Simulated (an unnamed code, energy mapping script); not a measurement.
# Spin model of EuGe3Ir from collinear orders, part 3 of 3

How strongly do the moments of EuGe3Ir couple under PBE+U (6 eV)? The plan is to run several orders and fit a Heisenberg model.

PBE with U = 6 eV on Eu f, ortho-atomic projectors; plane waves, U on orthogonalised atomic orbitals unless named otherwise, collinear spin, no spin–orbit coupling.

So far. Step 9 (Run 5 (parallel; cell C, 10 atoms)): The run ends ferromagnetic. For each magnetic atom its energy differs from the parallel run of the first cell by -1.94 meV, an error that one common reference would have brought in. Step 10 (Order 6: compensated +−, cell C of 10 atoms): The run ends antiferromagnetic, 2.94 meV a magnetic atom below the parallel order of its cell (energies taken at zero occupation width, not the printed F).

## 11. Run 7 (parallel; cell D, 15 atoms)

The parallel order again, as the reference for this cell.

input.yaml reads:

```yaml
crystal:
  lattice:
    - [2.236154, -2.236154, -5.067373]
    - [2.236154, -2.236154, 5.067373]
    - [-8.944616, -4.472308, 0.0]
  atoms:
    - { symbol: Eu, position: [0.332982333, 0.333684333, 0.666666667], spin: 7.0 }
    - { symbol: Eu, position: [0.666315667, 0.667017667, 0.333333333], spin: 7.0 }
    - { symbol: Eu, position: [0.999649, 0.000351, 0.0], spin: 7.0 }
    - { symbol: Ge, position: [0.254924, 0.745076, 0.5] }
    - { symbol: Ge, position: [0.588257333, 0.078409333, 0.166666667] }
    - { symbol: Ge, position: [0.921590667, 0.411742667, 0.833333333] }
    - { symbol: Ge, position: [0.754924, 0.245076, 0.5] }
    - { symbol: Ge, position: [0.088257333, 0.578409333, 0.166666667] }
    - { symbol: Ge, position: [0.421590667, 0.911742667, 0.833333333] }
    - { symbol: Ge, position: [0.748952333, 0.917714333, 0.666666667] }
    - { symbol: Ge, position: [0.082285667, 0.251047667, 0.333333333] }
    - { symbol: Ge, position: [0.415619, 0.584381, 0.0] }
    - { symbol: Ir, position: [0.985617333, 0.681049333, 0.666666667] }
    - { symbol: Ir, position: [0.318950667, 0.014382667, 0.333333333] }
    - { symbol: Ir, position: [0.652284, 0.347716, 0.0] }
magnetization:
  spin_polarized: true
kpoints:
  mp_grid: { grid: [6, 6, 6] }
hamiltonian:
  xc: pbe
  hubbard:
    sites:
      - { species: Eu, l: f, u_eff: 6.0 }
      - { site: 0, l: f, u_eff: 6.0, starting_ns: [{ spin: up, occupation_matrix: eu1_major }, { spin: down, occupation_matrix: eu1_minor }] }
      - { site: 1, l: f, u_eff: 6.0, starting_ns: [{ spin: up, occupation_matrix: eu1_major }, { spin: down, occupation_matrix: eu1_minor }] }
      - { site: 2, l: f, u_eff: 6.0, starting_ns: [{ spin: up, occupation_matrix: eu1_major }, { spin: down, occupation_matrix: eu1_minor }] }
    projectors: ortho-atomic
    occupation_matrices:
      eu1_major:
        matrix:
          - [0.987, 0.0, 0.0, 0.0, 0.0, 0.0, 0.0]
          - [0.0, 0.992, 0.0, 0.0, 0.0, -0.003, 0.0]
          - [0.0, 0.0, 0.992, 0.0, 0.0, 0.0, 0.003]
          - [0.0, 0.0, 0.0, 0.992, 0.0, 0.0, 0.0]
          - [0.0, 0.0, 0.0, 0.0, 0.986, 0.0, 0.0]
          - [0.0, -0.003, 0.0, 0.0, 0.0, 0.991, 0.0]
          - [0.0, 0.0, 0.003, 0.0, 0.0, 0.0, 0.991]
      eu1_minor:
        matrix:
          - [0.002, 0.0, 0.0, 0.0, 0.0, 0.0, 0.0]
          - [0.0, 0.001, 0.0, 0.0, 0.0, 0.0, 0.0]
          - [0.0, 0.0, 0.001, 0.0, 0.0, 0.0, 0.0]
          - [0.0, 0.0, 0.0, 0.002, 0.0, 0.0, 0.0]
          - [0.0, 0.0, 0.0, 0.0, 0.002, 0.0, 0.0]
          - [0.0, 0.0, 0.0, 0.0, 0.0, 0.001, 0.0]
          - [0.0, 0.0, 0.0, 0.0, 0.0, 0.0, 0.001]
scf:
  occupations: { method: fermi_dirac, width: 0.1 }
output:
  eigenvalues: true
```

Launch:

```sh
dft run input.yaml --threads 4 --pin off --max-ram 8192MiB --backend cpu --events-out ev --progress --plain --runs-dir out
```

Numbers of over 12 decimals in the logs are rounded to 6 here.

Log:

```text
[...]
Crystal: 15 atoms, lattice volume = 304.066 Å³
Basis set: ecut = 420 eV, 5905 PW (Γ)
Bands: 150, of which v1, the nominal top of the filled ones, is band 114 counted from 1 (113 counted from 0)
Symmetry: 12 space group operations
[...]
k-points: 46 of 216 (time reversal used)
[...]
Starting moments: Σ|m| = 21 μB on 3 of 15 sites
[...]
k-point 1 ↑: bands = [... 110 lower, 11.6736, 11.7009, 11.7072, 11.7358, 11.7427, 11.7660, 11.7882, 11.8031, ... 32 higher]
  k-point 2 ↑: bands = [... 110 lower, 11.6547, 11.6587, 11.7095, 11.7203, 11.7686, 11.7696, 11.7797, 11.8427, ... 32 higher]
  k-point 45 ↓: bands = [... 110 lower, 15.9237, 15.9282, 16.1314, 16.1314, 16.8999, 17.1217, 17.1217, 17.4795, ... 32 higher]
Occupation matrices written to <dir>
[key lines of the parts left out:]
SCF converged after 15 iterations
Magnetization: 20.9446 μB (124.4723 up, 103.5277 down)
Free energy (F): -100767.978114 eV
Fermi energy:    13.249075 eV
```

Run time: 7.7 min. Hardware: 4 threads of Arm Neoverse N1, shared host; peak memory 3.7 GiB.

The run ends ferromagnetic. For each magnetic atom its energy differs from the parallel run of the first cell by -2.65 meV, an error that one common reference would have brought in.

## 12. Run 8 (uncompensated ++−; cell D, 15 atoms)

This order reverses 2.67 of the 4 neighbours at 4.47 Å, 2.67 of the 8 neighbours at 5.97 Å and 1.33 of the 4 neighbours at 6.33 Å, counted for an average magnetic atom.

Changes to input.yaml since step 11:

```diff
@@ -8,3 +8,3 @@
     - { symbol: Eu, position: [0.666315667, 0.667017667, 0.333333333], spin: 7.0 }
-    - { symbol: Eu, position: [0.999649, 0.000351, 0.0], spin: 7.0 }
+    - { symbol: Eu, position: [0.999649, 0.000351, 0.0], spin: -7.0 }
     - { symbol: Ge, position: [0.254924, 0.745076, 0.5] }
@@ -32,3 +32,3 @@
       - { site: 1, l: f, u_eff: 6.0, starting_ns: [{ spin: up, occupation_matrix: eu1_major }, { spin: down, occupation_matrix: eu1_minor }] }
-      - { site: 2, l: f, u_eff: 6.0, starting_ns: [{ spin: up, occupation_matrix: eu1_major }, { spin: down, occupation_matrix: eu1_minor }] }
+      - { site: 2, l: f, u_eff: 6.0, starting_ns: [{ spin: up, occupation_matrix: eu1_minor }, { spin: down, occupation_matrix: eu1_major }] }
     projectors: ortho-atomic
```

Log:

```text
[...]
Crystal: 15 atoms, lattice volume = 304.066 Å³
Basis set: ecut = 420 eV, 5905 PW (Γ)
Bands: 150, of which v1, the nominal top of the filled ones, is band 114 counted from 1 (113 counted from 0)
Symmetry: 4 space group operations
[...]
k-points: 46 of 216 (time reversal used)
[...]
Starting moments: Σ|m| = 21 μB on 3 of 15 sites
[...]
k-point 1 ↑: bands = [... 110 lower, 11.7770, 11.8163, 11.8387, 11.8717, 12.2094, 12.3046, 12.3703, 12.5734, ... 32 higher]
  k-point 2 ↑: bands = [... 110 lower, 11.8052, 11.8556, 11.9264, 12.1071, 12.1522, 12.4171, 12.5481, 12.6884, ... 32 higher]
  k-point 45 ↓: bands = [... 110 lower, 14.0387, 14.1461, 14.1776, 14.2377, 15.1582, 15.2786, 15.8296, 15.8725, ... 32 higher]
Occupation matrices written to <dir>
[key lines of the parts left out:]
SCF converged after 15 iterations
Magnetization: 6.9818 μB (117.4909 up, 110.5091 down)
Free energy (F): -100767.984585 eV
Fermi energy:    13.249783 eV
```

It took 7.9 min on 4 threads; peak memory 3.7 GiB.

The run ends ferrimagnetic, 2.14 meV a magnetic atom below the parallel order of its cell (energies taken at zero occupation width, not the printed F).

## 13. Parallel start in cell E (15 atoms)

A new cell needs its own zero of energy.

This run holds the same structure in another cell (a 5.973 → 4.472 Å, b 5.973 → 8.700 Å, c 10.000 → 8.700 Å, α 99.6 → 71.3°, β 99.6 → 75.1°, γ 116.1 → 75.1°).

input.yaml reads:

```yaml
crystal:
  lattice:
    - [0.0, -4.472308, 0.0]
    - [-6.708462, -2.236154, 5.067373]
    - [-6.708462, -2.236154, -5.067373]
  atoms:
    - { symbol: Eu, position: [0.333333333, 0.667017667, 0.666315667], spin: 7.0 }
    - { symbol: Eu, position: [0.666666667, 0.333684333, 0.332982333], spin: 7.0 }
    - { symbol: Eu, position: [0.0, 0.000351, 0.999649], spin: 7.0 }
    - { symbol: Ge, position: [0.5, 0.745076, 0.254924] }
    - { symbol: Ge, position: [0.833333333, 0.411742667, 0.921590667] }
    - { symbol: Ge, position: [0.166666667, 0.078409333, 0.588257333] }
    - { symbol: Ge, position: [0.833333333, 0.911742667, 0.421590667] }
    - { symbol: Ge, position: [0.166666667, 0.578409333, 0.088257333] }
    - { symbol: Ge, position: [0.5, 0.245076, 0.754924] }
    - { symbol: Ge, position: [0.333333333, 0.251047667, 0.082285667] }
    - { symbol: Ge, position: [0.666666667, 0.917714333, 0.748952333] }
    - { symbol: Ge, position: [0.0, 0.584381, 0.415619] }
    - { symbol: Ir, position: [0.333333333, 0.014382667, 0.318950667] }
    - { symbol: Ir, position: [0.666666667, 0.681049333, 0.985617333] }
    - { symbol: Ir, position: [0.0, 0.347716, 0.652284] }
magnetization:
  spin_polarized: true
kpoints:
  mp_grid: { grid: [7, 7, 7] }
hamiltonian:
  xc: pbe
  hubbard:
    sites:
      - { species: Eu, l: f, u_eff: 6.0 }
      - { site: 0, l: f, u_eff: 6.0, starting_ns: [{ spin: up, occupation_matrix: eu1_major }, { spin: down, occupation_matrix: eu1_minor }] }
      - { site: 1, l: f, u_eff: 6.0, starting_ns: [{ spin: up, occupation_matrix: eu1_major }, { spin: down, occupation_matrix: eu1_minor }] }
      - { site: 2, l: f, u_eff: 6.0, starting_ns: [{ spin: up, occupation_matrix: eu1_major }, { spin: down, occupation_matrix: eu1_minor }] }
    projectors: ortho-atomic
    occupation_matrices:
      eu1_major:
        matrix:
          - [0.987, 0.0, 0.0, 0.0, 0.0, 0.0, 0.0]
          - [0.0, 0.992, 0.0, 0.0, 0.0, -0.003, 0.0]
          - [0.0, 0.0, 0.992, 0.0, 0.0, 0.0, 0.003]
          - [0.0, 0.0, 0.0, 0.992, 0.0, 0.0, 0.0]
          - [0.0, 0.0, 0.0, 0.0, 0.986, 0.0, 0.0]
          - [0.0, -0.003, 0.0, 0.0, 0.0, 0.991, 0.0]
          - [0.0, 0.0, 0.003, 0.0, 0.0, 0.0, 0.991]
      eu1_minor:
        matrix:
          - [0.002, 0.0, 0.0, 0.0, 0.0, 0.0, 0.0]
          - [0.0, 0.001, 0.0, 0.0, 0.0, 0.0, 0.0]
          - [0.0, 0.0, 0.001, 0.0, 0.0, 0.0, 0.0]
          - [0.0, 0.0, 0.0, 0.002, 0.0, 0.0, 0.0]
          - [0.0, 0.0, 0.0, 0.0, 0.002, 0.0, 0.0]
          - [0.0, 0.0, 0.0, 0.0, 0.0, 0.001, 0.0]
          - [0.0, 0.0, 0.0, 0.0, 0.0, 0.0, 0.001]
scf:
  occupations: { method: fermi_dirac, width: 0.1 }
output:
  eigenvalues: true
```

Log:

```text
[...]
Crystal: 15 atoms, lattice volume = 304.066 Å³
Basis set: ecut = 420 eV, 5969 PW (Γ)
Bands: 150, of which v1, the nominal top of the filled ones, is band 114 counted from 1 (113 counted from 0)
Symmetry: 12 space group operations
[...]
k-points: 64 of 343 (time reversal used)
[...]
Starting moments: Σ|m| = 21 μB on 3 of 15 sites
[...]
k-point 1 ↑: bands = [... 110 lower, 11.6919, 11.6981, 11.7267, 11.7480, 11.7879, 11.8142, 11.8150, 11.9646, ... 32 higher]
  k-point 2 ↑: bands = [... 110 lower, 11.6944, 11.7053, 11.7148, 11.7371, 11.7732, 11.8294, 11.8430, 11.8851, ... 32 higher]
  k-point 63 ↓: bands = [... 110 lower, 16.2083, 16.6168, 16.6168, 16.7000, 16.9471, 17.2789, 17.4596, 17.9623, ... 32 higher]
Occupation matrices written to <dir>
[key lines of the parts left out:]
SCF converged after 17 iterations
Magnetization: 20.9417 μB (124.4708 up, 103.5292 down)
Free energy (F): -100767.974523 eV
Fermi energy:    13.248930 eV
```

Wall time 14 min (4 threads); peak memory 4.8 GiB; 53 min of CPU time.

The run ends ferromagnetic. For each magnetic atom its energy differs from the parallel run of the first cell by -1.41 meV, an error that one common reference would have brought in.

## 14. Run 10 (uncompensated ++−; cell E, 15 atoms)

This order reverses 1.33 of the 4 neighbours at 4.47 Å, 5.33 of the 8 neighbours at 5.97 Å and 2.67 of the 4 neighbours at 6.33 Å, counted for an average magnetic atom.

Changes to input.yaml since step 13:

```diff
@@ -8,3 +8,3 @@
     - { symbol: Eu, position: [0.666666667, 0.333684333, 0.332982333], spin: 7.0 }
-    - { symbol: Eu, position: [0.0, 0.000351, 0.999649], spin: 7.0 }
+    - { symbol: Eu, position: [0.0, 0.000351, 0.999649], spin: -7.0 }
     - { symbol: Ge, position: [0.5, 0.745076, 0.254924] }
@@ -32,3 +32,3 @@
       - { site: 1, l: f, u_eff: 6.0, starting_ns: [{ spin: up, occupation_matrix: eu1_major }, { spin: down, occupation_matrix: eu1_minor }] }
-      - { site: 2, l: f, u_eff: 6.0, starting_ns: [{ spin: up, occupation_matrix: eu1_major }, { spin: down, occupation_matrix: eu1_minor }] }
+      - { site: 2, l: f, u_eff: 6.0, starting_ns: [{ spin: up, occupation_matrix: eu1_minor }, { spin: down, occupation_matrix: eu1_major }] }
     projectors: ortho-atomic
```

Log:

```text
[...]
Crystal: 15 atoms, lattice volume = 304.066 Å³
Basis set: ecut = 420 eV, 5969 PW (Γ)
Bands: 150, of which v1, the nominal top of the filled ones, is band 114 counted from 1 (113 counted from 0)
Symmetry: 4 space group operations
[...]
k-points: 64 of 343 (time reversal used)
[...]
Starting moments: Σ|m| = 21 μB on 3 of 15 sites
[...]
k-point 1 ↑: bands = [... 110 lower, 11.9321, 12.1539, 12.2293, 12.2318, 12.3204, 12.7363, 13.8443, 13.9542, ... 32 higher]
  k-point 2 ↑: bands = [... 110 lower, 11.8519, 12.1159, 12.1443, 12.2367, 12.4576, 12.8366, 13.7279, 13.7872, ... 32 higher]
  k-point 63 ↓: bands = [... 110 lower, 12.3308, 13.6125, 14.5060, 15.2790, 15.7795, 15.8400, 16.1139, 16.2011, ... 32 higher]
Occupation matrices written to <dir>
[key lines of the parts left out:]
SCF converged after 15 iterations
Magnetization: 6.9807 μB (117.4903 up, 110.5097 down)
Free energy (F): -100767.980833 eV
Fermi energy:    13.249011 eV
```

The job ended after 12 min (4 threads; peak memory 4.9 GiB).

The run ends ferrimagnetic, 2.13 meV a magnetic atom below the parallel order of its cell (energies taken at zero occupation width, not the printed F).

## 15. Mapping onto a Heisenberg model

Each energy difference is a sum of couplings weighted by the pairs that the order reverses. A few near shells are fitted to the differences by least squares. Energies are those extrapolated to zero occupation width, not the free energies F.

The orders that converged (zero: parallel moments in the same cell):

```csv
order,atoms,energy (meV a magnetic atom),moments (μB),moments kept as typed,"opposed neighbours at 4.47, 5.97, 6.33 Å"
parallel in cell A,10,0.00,6.91,yes,"0, 0, 0"
compensated +− in cell A,10,-1.81,6.92,yes,"4, 4, 0"
parallel in cell B,10,0.00,6.91,yes,"0, 0, 0"
compensated +− in cell B,10,-3.04,6.91,yes,"0, 8, 0"
parallel in cell C,10,0.00,6.91,yes,"0, 0, 0"
compensated +− in cell C,10,-2.94,6.92,yes,"2, 4, 4"
parallel in cell D,15,0.00,6.91,yes,"0, 0, 0"
uncompensated ++− in cell D,15,-2.14,6.91,yes,"2.67, 2.67, 1.33"
parallel in cell E,15,0.00,6.91,yes,"0, 0, 0"
uncompensated ++− in cell E,15,-2.13,6.91,yes,"1.33, 5.33, 2.67"
```

The Heisenberg fit (each pair counts twice, positive J is ferromagnetic):

```csv
pair,distance (Å),neighbours,J (meV)
Eu–Eu,4.47,4,-0.0317
Eu–Eu,5.97,8,-0.0629
Eu–Eu,6.33,4,-0.151
Eu–Eu,8.70,16,-0.0627
```

Adding the shell at 8.94 Å gives -0.036, -0.052, -0.16, -0.069 and 0.042 meV and a mean-field temperature of 6.98 K, an exact solve that tests nothing.

The script's first fit left out a shell that the energies need; these couplings, and the temperatures drawn from them, were computed anew from the same energies.

Limits of this fit: the parallel runs differ by 2.7 meV between cells, so mesh or basis is not converged.

In mean field these couplings order at 6 K, at q = (1.00, 1.00, 1.00) in fractions of the conventional cell's reciprocal vectors, and give a Curie–Weiss temperature of -17.3 K.

## 16. Finite temperature

Mean field ignores fluctuations and overstates the ordering temperature, so the model is also sampled. The heat capacity peaks where order sets in.

Classical unit spins with these couplings on 8×8×4 copies of a cell that holds the lowest order (512 spins), heat-bath sweeps, cooled from random directions, 300 sweeps to settle and 900 measured at each temperature.

```csv
T (K),order along the lowest pattern,net moment,heat capacity (k_B a spin)
0.72,0.94,0.01,1.23
1.34,0.89,0.01,1.10
1.96,0.84,0.01,1.01
2.58,0.77,0.01,1.57
3.2,0.68,0.02,1.71
3.81,0.54,0.02,2.08
4.12,0.39,0.02,3.23
4.74,0.14,0.02,0.57
5.36,0.10,0.02,0.32
5.98,0.09,0.02,0.29
6.6,0.08,0.02,0.18
```

The smoothed heat capacity peaks at 4 K.

## 17. What came out

```yaml
lowest_order_tried: compensated +− in cell B
largest_fitted_value_eu_eu_at_6p33_a: -0.151 meV
ordering_temperature_mean_field: 6 K
heat_capacity_peak_monte_carlo: 4 K
```

In words: Of the orders tried, EuGe3Ir prefers the order “compensated +− in cell B” under PBE+U (6 eV), with 0 of 4 neighbours at 4.47 Å, 8 of 8 neighbours at 5.97 Å and 0 of 4 neighbours at 6.33 Å opposed. The next opposed order lies only 0.10 meV higher, so the two are not resolved. The largest fitted coupling is the Eu–Eu pair at 6.33 Å, antiferromagnetic at -0.15 meV. It also takes up the part of reversed shells that are not fitted, so neither its size nor its rank as a single path is established. The orders also reverse pairs at 8.94 and 10.00 Å, which are not fitted, so the fitted values hold their part too. With 5 differences for 4 couplings the fit misses by 0.10 meV at most, a small part of the spread. In the fitted orders moments change by up to 0.12 % against the parallel run of the same cell, so their size stays put. Every order is gapless on its mesh at this level. In a metal exchange reaches farther, and a short model of fixed moments is less apt. One more shell, at 8.94 Å, moves the mean-field temperature from 6 to 6.98 K, so the temperatures, and any agreement with experiment, hang on where the fit is cut. The fit is in doubt: the parallel runs differ by 2.7 meV between cells, so mesh or basis is not converged. The couplings are then rough, the small ones most of all. Monte Carlo puts the peak at 0.67 of the mean-field temperature, since mean field leaves out fluctuations. In tests on simple cubic and body-centred models such peaks lay 5 to 6 % under the bulk value. The Curie–Weiss temperature is 4.3 times the peak temperature in size, a mark of frustration. The parallel order holds 7 μB a magnetic atom, spin 3.5; the common factor (S+1)/S would raise the classical 4 K to 5.14 K, a correction that often overshoots. The classical value and the one scaled by (S+1)/S differ by a factor of 1.3, so closeness of either to the measured temperature is partly a matter of convention.

Calculation against experiment:

| quantity | measured | PBE+U (6 eV), Monte Carlo | PBE+U (6 eV), Monte Carlo × (S+1)/S |
| --- | --- | --- | --- |
| ordering temperature (spin model) (K) | 12.4 | 4.0 (-67.7 %) | 5.1 (-58.5 %) |

Measured values from arxiv:1503.00936 (2015).

How well it matches: The ordering temperature is off by -67.7 % at PBE+U (6 eV), Monte Carlo: a clear miss. No cell relaxation is part of this session. Limits of convergence are named above.

[Logs and program files are shortened in this print: banners, set-up blocks, solver, clock and traceback lines can be left out without a mark of their own.]

[Logs are printed without paths, hosts, clocks, repeated set-up lines and the standing remarks that a program may print on its own settings, such as how far it seeks lower states.]

[Hosts, paths, dates, database ids (printed as entryN), source tags and the programs' standing remarks are cut or masked in the printed files.]

[Where a cell is said to come from a database of computed structures, the database is the Materials Project.]
